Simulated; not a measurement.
# Electron–phonon scattering in CaSi3Ir (I4mm)

How good a conductor is CaSi3Ir (I4mm) when only phonons scatter, and how much computing does the answer need?

Method: DFT PBEsol, scalar-relativistic, plane waves, PAW.

**Measured values to reproduce.**

“Crystallographic and superconducting properties of the fully-gapped noncentrosymmetric 5d-electron superconductors CaMSi3 (M=Ir, Pt)” (2010, arxiv:1006.4807) reports for CaIrSi3, by relaxation calorimetry (arc-melted polycrystal): Sommerfeld coefficient γ (normal-state electronic coefficient, in 1 T) 5.8 mJ/(mol K²).

### Step 1. Starting point

The structure is tetragonal, space group I4mm (No. 107). Conventional cell: a = 4.189 Å, b = 4.189 Å, c = 9.887 Å, α = 90.00°, β = 90.00°, γ = 90.00°. Nearest to Ca lie 12 Si at 3.10 to 3.31 Å and 4 Ir at 3.30 Å. Si has 1 Ir at 2.35 Å and 4 Si at 2.57 Å and 4 Ca at 3.10 Å nearest. Nearest to Si lie 2 Ir at 2.37 Å and 6 Si at 2.57 to 2.96 Å and 4 Ca at 3.17 to 3.31 Å. Nearest to Ir lie 5 Si at 2.35 to 2.37 Å and 4 Ca at 3.30 Å. Farther neighbours are not listed.

### Step 2. Relaxation

The structure is brought to rest under this functional.

File input.yaml:

```yaml
crystal:
  lattice:
    - [-2.0945033, 2.0945033, 4.94328244]
    - [2.0945033, -2.0945033, 4.94328244]
    - [2.0945033, 2.0945033, -4.94328244]
  atoms:
    - { symbol: Ca, position: [0.99997465, 0.99997465, 0.0] }
    - { symbol: Si, position: [0.40895194, 0.40895194, 0.0] }
    - { symbol: Si, position: [0.25904259, 0.75904259, 0.5] }
    - { symbol: Si, position: [0.75904259, 0.25904259, 0.5] }
    - { symbol: Ir, position: [0.64711824, 0.64711824, 0.0] }
kpoints:
  mp_grid: { grid: [8, 8, 8] }
hamiltonian:
  xc: pbesol
scf:
  occupations: { method: gaussian, width: 0.1 }
output:
  forces: true
  stress: true
  eigenvalues: true
relax:
  adjacent_minimum: "off"
  f_tol: 0.005
  max_steps: 80
  cell: { stress_tol: 0.05 }
```

Run with:

```bash
dft run input.yaml --threads 16 --pin off --max-ram 61440MiB --backend cuda --events-out ev --progress --plain --runs-dir out
```

Numbers of over 12 decimals in the logs are rounded to 6 here.

The log of the run:

```text
Engine: dft, aarch64-unknown-linux-gnu
Pseudopotentials: kind: paw
Pseudopotential: Ca, paw, valence charge 10, recommended cutoff 420 eV (normal), Ca.paw
Pseudopotential: Si, paw, valence charge 4, recommended cutoff 420 eV (normal), Si.paw
Pseudopotential: Ir, paw, valence charge 17, recommended cutoff 420 eV (normal), Ir.paw
Functional definition: PBEsol
  exchange = pbesol_x
  correlation = pbesol_c
[...]
Crystal: 5 atoms, lattice volume = 86.744 Å³
Basis set: ecut = 420 eV, 1661 PW (Γ), exchange–correlation on 80×80×80 points (8 copies of the dense FFT grid, shifted against one another)
Bands: 25, of which v1, the nominal top of the filled ones, is band 20 counted from 1 (19 counted from 0)
Symmetry: 8 space group operations
Space group: I4mm (ITA 107), of the structure as read, at distance tolerance 4.4e-5 Å
k-points: 59 of 512 (time reversal used)
Non-local potential: Ca, projectors of the file, l = 0: 3, l = 1: 2, l = 2: 2
Non-local potential: Si, projectors of the file, l = 0: 2, l = 1: 2, l = 2: 2
Non-local potential: Ir, projectors of the file, l = 0: 3, l = 1: 2, l = 2: 2, l = 3: 1
PAW form: soft (Blöchl's): semilocal exchange-correlation on the pseudo side does not see the compensation charge
PAW frozen core: Ca, regenerated for the run's functional, and the local potential with it (the file was generated under x = pbe(κ = 0.804, μ = 0.219515), c = pbe(β = 0.066725))
PAW frozen core: Si, regenerated for the run's functional, and the local potential with it (the file was generated under x = pbe(κ = 0.804, μ = 0.219515), c = pbe(β = 0.066725))
PAW frozen core: Ir, regenerated for the run's functional, and the local potential with it (the file was generated under x = pbe(κ = 0.804, μ = 0.219515), c = pbe(β = 0.066725))
PAW one-centre angular grid: Ca, 110 points (default); XC on 64 Gauss nodes
PAW one-centre angular grid: Si, 110 points (default); XC on 64 Gauss nodes
PAW one-centre angular grid: Ir, 590 points (default); XC on 64 Gauss nodes
Initial density: superposition of atomic densities (neutral atoms: chi_scale 0, normalization atom), corrected by the library's trained network
Initial wavefunctions: pseudopotential atomic-orbital guess
[...]
Functional: x = pbesol(κ = 0.804, μ = 0.123457), c = pbesol(β = 0.046)
SCF iter   1: F=—  HF=-15460.670263 eV  |F-HF|=—  |Δ(HF+E_count)|=         —  Δρ=4.37e-3  dr2=2.83e-2  ethr=1.77e-3  ⟨swp⟩=7.6  Hψ=7950  notcnv=0
preconditioner: auto → Kerker (q_TF=auto, 2.388 Å⁻¹)  [metal: Δε(μ)=0.050 eV  Ē_g=7.198 eV  σ=0.100 eV  W_gap=0.28  n_scr=14 (ndim 8)  ℏωp=19.1 eV  f_vac=0.000  D(μ)=1.73/eV (n_scr^D=10)]
SCF iter   2: F=—  HF=-15460.666257 eV  |F-HF|=—  |Δ(HF+E_count)|=   4.01e-3  Δρ=2.64e-3  dr2=1.23e-2  ethr=7.25e-5  ⟨swp⟩=1.0  Hψ=1948  notcnv=0
[...]
SCF iter   7: F=-15460.663030 eV  HF=-15460.663030 eV  |F-HF|=7.46e-9  |Δ(HF+E_count)|=   1.88e-7  Δρ=4.46e-6  dr2=2.10e-8  ethr=2.56e-10  ⟨swp⟩=4.3  Hψ=8116  notcnv=0
SCF 1 converged in 7 iterations: F = -15460.663030 eV  dr2 = 2.10e-8
  greatest PAW one-centre occupation: 1.000 electrons in one spin orbital (limit 2), on the Ir atom at site 4 (counted from 0), in its partial waves of l = 0
relax step   1: F+E_penalty+E_count = -15460.66303030 eV  Δ(F+E_penalty+E_count) = +0.000e0 eV  max|allowed force component| = 1.610e-1 eV/Å  Δτ_max = 0.0000 Å  P = -1.842 GPa  Ω = 86.744 Å³  (7 SCF iters, dr2 threshold 1.00e-7 eV, accepted)
[...]
Crystal: 5 atoms, lattice volume = 85.327 Å³
[...]
iter 1 solved again at ethr=1.01e-5 eV; its pass at ethr=3.10e-3 eV (dr2=3.93e-3 eV) is discarded
SCF iter   1: F=—  HF=-15460.672279 eV  |F-HF|=—  |Δ(HF+E_count)|=         —  Δρ=1.42e-3  dr2=3.81e-3  ethr=1.01e-5  ⟨swp⟩=1.1  Hψ=8311  notcnv=0
preconditioner: auto → Kerker (q_TF=auto, 2.395 Å⁻¹)  [metal: Δε(μ)=0.031 eV  Ē_g=10.799 eV  σ=0.100 eV  W_gap=0.18  n_scr=14 (ndim 8)  ℏωp=21.6 eV  f_vac=0.000  D(μ)=1.75/eV (n_scr^D=10)]
SCF iter   2: F=—  HF=-15460.671695 eV  |F-HF|=—  |Δ(HF+E_count)|=   5.84e-4  Δρ=6.12e-4  dr2=8.37e-4  ethr=9.76e-6  ⟨swp⟩=2.1  Hψ=1782  notcnv=0
[...]
SCF 2 converged in 5 iterations: F = -15460.671354 eV  dr2 = 3.85e-7
relax step   2: F+E_penalty+E_count = -15460.67135405 eV  Δ(F+E_penalty+E_count) = -8.324e-3 eV  max|allowed force component| = 2.450e-2 eV/Å  Δτ_max = 0.0078 Å  P = +0.199 GPa  Ω = 85.327 Å³  energy of the carried Pulay correction = +2.609e-4 eV  (5 SCF iters, dr2 threshold 5.00e-7 eV, accepted)
[...]
SCF 3 converged in 6 iterations: F = -15460.671462 eV  dr2 = 1.47e-9
relax step   3: F+E_penalty+E_count = -15460.67146159 eV  Δ(F+E_penalty+E_count) = -1.075e-4 eV  max|allowed force component| = 1.233e-2 eV/Å  Δτ_max = 0.0065 Å  P = +0.006 GPa  Ω = 85.454 Å³  energy of the carried Pulay correction = +2.374e-4 eV  (6 SCF iters, dr2 threshold 1.12e-7 eV, accepted)
[...]
relax step   4: F+E_penalty+E_count = -15460.67148256 eV  Δ(F+E_penalty+E_count) = -2.097e-5 eV  max|allowed force component| = 2.986e-3 eV/Å  Δτ_max = 0.0019 Å  P = -0.004 GPa  Ω = 85.464 Å³  energy of the carried Pulay correction = +2.355e-4 eV  (5 SCF iters, dr2 threshold 9.51e-9 eV, accepted)
[...]
SCF iter   4: F=—  HF=-15460.671266 eV  |F-HF|=—  |Δ(HF+E_count)|=  3.64e-10  Δρ=5.27e-7  dr2=4.59e-10  ethr=1.16e-11  ⟨swp⟩=2.2  Hψ=2029  notcnv=0
SCF iter   5: F=—  HF=-15460.671266 eV  |F-HF|=—  |Δ(HF+E_count)|=  4.55e-11  Δρ=1.75e-7  dr2=5.10e-11  ethr=1.18e-12  ⟨swp⟩=2.8  Hψ=2312  notcnv=0
SCF iter   6: F=-15460.671266 eV  HF=-15460.671266 eV  |F-HF|=3.64e-12  |Δ(HF+E_count)|=  5.46e-12  Δρ=4.50e-8  dr2=2.41e-12  ethr=1.00e-12  ⟨swp⟩=4.2  Hψ=5580  notcnv=0
SCF 5 converged in 6 iterations: F = -15460.671266 eV  dr2 = 2.41e-12
relax step   5: F+E_penalty+E_count = -15460.67126550 eV  Δ(F+E_penalty+E_count) = +2.171e-4 eV  max|allowed force component| = 2.965e-3 eV/Å  Δτ_max = 0.0000 Å  P = -0.005 GPa  Ω = 85.464 Å³  stress off target by 5.60e-3 GPa  SCF on the basis re-selected at this cell (its energy is not comparable with the rows above)  (6 SCF iters)
basis re-selected at this cell: Δ(F+E_penalty+E_count) = +2.171e-4 eV, ΔP = -0.001 GPa vs the last step (what re-selecting the basis moved, of the pressure what is left beyond the Pulay correction that the steps carried, after the strain that the cell walked since its last selection, with what the two solves' SCF thresholds leave and, on support functions, any second-order correction that the steps lacked; it is no m [...]
SCF converged after 6 iterations
Free energy (F): -15460.671266 eV
Harris-Foulkes:  -15460.671266 eV  (|F-HF|=3.64e-12)
Internal energy: -15460.662545 eV  (E = F + TS)
E sigma→0 (E₀):  -15460.666905 eV
Entropy (-TS):   -0.008720 eV (-1.744 meV/atom)
Fermi energy:    11.690654 eV
--- Per-component energies (eV) ---
  E_band       = -333.881354
  E_kinetic    = 1029.779241
  E_local      = -2921.336824  (includes V_loc(G=0)·N_el)
  E_nonlocal   = 217.045237
  E_hartree    = 1131.986773
  E_xc         = -570.877043
  E_vxc        = -616.441296  (∫ρ·V_xc dr)
  E_paw        = -11422.094381  (= ΣΔE_a)
  E_vpaw       = -306.901333  (= ΣTr[D̂ρ^β])
  E_aug_tail   = 0.000079  (compensation charges beyond the density's cutoff)
  E_ewald      = -2925.644389
  E_core_change = 0.478761  (= ΣΔE_core)
  E_smearing   = -0.008720  (= −TS)
  E_closure    = 0.000000  (closes the sum)
  Σ components = -15460.671266   (vs F -15460.671266, Δ=0.00e0)
--- Forces (eV/Å), atoms counted from 1 ---
  atom   1  Ca     0.00000000     0.00000000    -0.00012566
  atom   2  Si     0.00000000    -0.00000000     0.00296539
  atom   3  Si     0.00000000     0.00000000    -0.00130509
  atom   4  Si    -0.00000000    -0.00000000    -0.00130509
  atom   5  Ir    -0.00000000     0.00000000    -0.00022889
  max |Σ_I F_I| component: 6.59e-7 eV/Å
--- Stress (GPa, compression-positive) ---
       -0.004539       0.000000       0.000000
        0.000000      -0.004539      -0.000000
        0.000000      -0.000000      -0.005598
  P = ⅓ Tr σ = -0.0049 GPa (-0.049 kbar)
--- Band table (eV; the first three rows and the last of 59) ---
  k-point 0: bands = [... 16 lower, 9.3014, 10.5101, 10.5101, 12.2983, 12.2983, 12.5648, 14.7878, 15.7191, ... 1 higher]
  k-point 1: bands = [... 16 lower, 9.5195, 10.6111, 10.8774, 11.3429, 11.9589, 13.3215, 15.1053, 15.2664, ... 1 higher]
  k-point 2: bands = [... 16 lower, 9.6266, 9.8197, 10.4300, 10.9817, 13.1384, 14.3598, 15.0024, 15.9783, ... 1 higher]
  k-point 58: bands = [... 16 lower, 9.2184, 10.1658, 11.3685, 13.6790, 13.6790, 14.2565, 14.4083, 15.2978, ... 1 higher]
--- Relaxed structure (4 steps of the walk, 4 accepted, 1 SCFs on fresh bases) ---
  F+E_penalty+E_count = -15460.67126550 eV   max|allowed force component| = 2.965e-3 eV/Å   (the final SCF, on the basis selected at the relaxed cell)
  cell:  # Å, volume = 85.4643 Å³
    - [-2.082056, 2.082056, 4.928788]
    - [2.082056, -2.082056, 4.928788]
    - [2.082056, 2.082056, -4.928788]
  atoms:
    - { symbol: Ca, position: [0.999235, 0.999235, 0] }
    - { symbol: Si, position: [0.409931, 0.409931, 0] }
    - { symbol: Si, position: [0.259048, 0.759048, 0.5] }
    - { symbol: Si, position: [0.759048, 0.259048, 0.5] }
    - { symbol: Ir, position: [0.646869, 0.646869, 0] }
```

Elapsed: 3.8 s, on 1 × NVIDIA GB200 with 16 threads of Arm Neoverse V2, shared host; peak memory 1.1 GiB.

Step by step:

```tsv
step	energy less that of the first step (eV)	largest force component (eV/Å)	pressure (GPa)	volume (Å³)
1	0.0000	0.1610	-1.84	86.74
2	-0.0083	0.0245	0.20	85.33
3	-0.0084	0.0123	0.01	85.45
4	-0.0085	0.0030	0.00	85.46
5*	-0.0082	0.0030	0.00	85.46
```

Relaxation steps marked * repeat the geometry before them on a plane-wave basis chosen anew for their cell, so energy and pressure can jump there.

The run keeps the 8 symmetry operations that it works with, so distortions that break them were not tested.

```tsv
conventional cell, symmetrised	before	after	change
a (Å)	4.189	4.164	-0.6 %
b (Å)	4.189	4.164	-0.6 %
c (Å)	9.887	9.858	-0.3 %
volume (Å³/atom)	17.35	17.09	-1.5 %
```

The relaxed structure:

```xyz
5
Lattice="-2.0821 2.0821 4.9288 2.0821 -2.0821 4.9288 2.0821 2.0821 -4.9288" Properties=species:S:1:pos:R:3 pbc="T T T"
Ca    0.0000    0.0000    9.8500
Si    0.0000    0.0000    4.0409
Si    2.0821    0.0000    2.5536
Si    0.0000    2.0821    2.5536
Ir    0.0000    0.0000    6.3766
```

Numbers from this step:

* pressure: -0.004892 GPa
* volume per atom: 17.09 Å³
* metallic on mesh: yes
* gap on the k-mesh: 0 eV

The largest force is now 0.0030 eV/Å and the largest stress component 0.0056 GPa.

### Step 3. Tight relaxation

Residual forces and stress shift phonon frequencies, so the cell is relaxed again, with tight thresholds and the mesh and smearing of this input.

File input.yaml:

```yaml
crystal:
  lattice:
    - [-2.08205564, 2.08205564, 4.9287880257]
    - [2.08205564, -2.08205564, 4.9287880257]
    - [2.08205564, 2.08205564, -4.9287880257]
  atoms:
    - { symbol: Ca, position: [0.9992353239, 0.9992353239, 0.0] }
    - { symbol: Si, position: [0.4099306598, 0.4099306598, 0.0] }
    - { symbol: Si, position: [0.2590477588, 0.7590477588, 0.5] }
    - { symbol: Si, position: [0.7590477588, 0.2590477588, 0.5] }
    - { symbol: Ir, position: [0.6468685088, 0.6468685088, 0.0] }
kpoints:
  mp_grid: { grid: [10, 10, 10] }
hamiltonian:
  xc: pbesol
scf:
  occupations: { method: methfessel_paxton, width: 0.2 }
output:
  forces: true
  stress: true
  eigenvalues: true
relax:
  adjacent_minimum: "off"
  f_tol: 0.001
  max_steps: 60
  cell: { stress_tol: 0.01 }
```

The log of the run:

```text
[the first part of the log is left out]
  E_core_change = 0.478761  (= ΣΔE_core)
  E_smearing   = -0.001835  (= −TS)
  E_closure    = 0.000000  (closes the sum)
  Σ components = -15460.667677   (vs F -15460.667677, Δ=0.00e0)
--- Forces (eV/Å), atoms counted from 1 ---
  atom   1  Ca    -0.00000000    -0.00000000     0.00020573
  atom   2  Si    -0.00000000    -0.00000000    -0.00035524
  atom   3  Si    -0.00000000    -0.00000000    -0.00006381
  atom   4  Si     0.00000000    -0.00000000    -0.00006381
[...]
--- Relaxed structure (4 steps of the walk, 4 accepted, 1 SCFs on fresh bases) ---
[...]
cell:  # Å, volume = 85.5238 Å³
    - [-2.085364, 2.085364, 4.916584]
    - [2.085364, -2.085364, 4.916584]
    - [2.085364, 2.085364, -4.916584]
  atoms:
    - { symbol: Ca, position: [0.999607, 0.999607, -6.532374450160078e-19] }
    - { symbol: Si, position: [0.409325, 0.409325, -6.160728583023697e-19] }
    - { symbol: Si, position: [0.259164, 0.759164, 0.5] }
    - { symbol: Si, position: [0.759164, 0.259164, 0.5] }
    - { symbol: Ir, position: [0.646872, 0.646872, -5.318322209278939e-19] }
[key lines of the parts left out:]
P = ⅓ Tr σ = 0.0027 GPa (0.027 kbar)
```

Elapsed: 4.1 s, on 1 × NVIDIA GB200 with 16 threads; peak memory 1.1 GiB; 15 s of CPU time.

The steps of the relaxation:

```tsv
step	energy less that of the first step (eV)	largest force component (eV/Å)	pressure (GPa)	volume (Å³)
1	0.0000	0.0433	0.09	85.46
2	-0.0004	0.0116	-0.01	85.54
3	-0.0004	0.0087	0.00	85.53
4	-0.0004	0.0004	0.00	85.52
5	-0.0004	0.0004	0.00	85.52
```

The log counts 1 steps on a newly chosen plane-wave basis, not all of them marked here; energy and pressure can jump at such steps.

```tsv
conventional cell, symmetrised	before	after	change
a (Å)	4.164	4.171	+0.2 %
b (Å)	4.164	4.171	+0.2 %
c (Å)	9.858	9.833	-0.2 %
volume (Å³/atom)	17.09	17.10	+0.1 %
```

Final coordinates:

```xyz
5
Lattice="-2.0854 2.0854 4.9166 2.0854 -2.0854 4.9166 2.0854 2.0854 -4.9166" Properties=species:S:1:pos:R:3 pbc="T T T"
Ca    0.0000    0.0000    9.8293
Si    0.0000    0.0000    4.0250
Si    2.0854    0.0000    2.5484
Si    0.0000    2.0854    2.5484
Ir    0.0000    0.0000    6.3608
```

Numbers from this step:

```
pressure        : 0.002651 GPa
volume per atom : 17.10 Å³
```

The largest force is now 3.6e-4 eV/Å and the largest stress component 0.0056 GPa, small enough for phonons.

(Part 1 of 3 ends here.)

[Logs are printed without paths, hosts, clocks, repeated set-up lines and the standing remarks that a program may print on its own settings, such as how far it seeks lower states.]

[Hosts, paths, dates, database ids (printed as entryN), source tags and the programs' standing remarks are cut or masked in the printed files.]
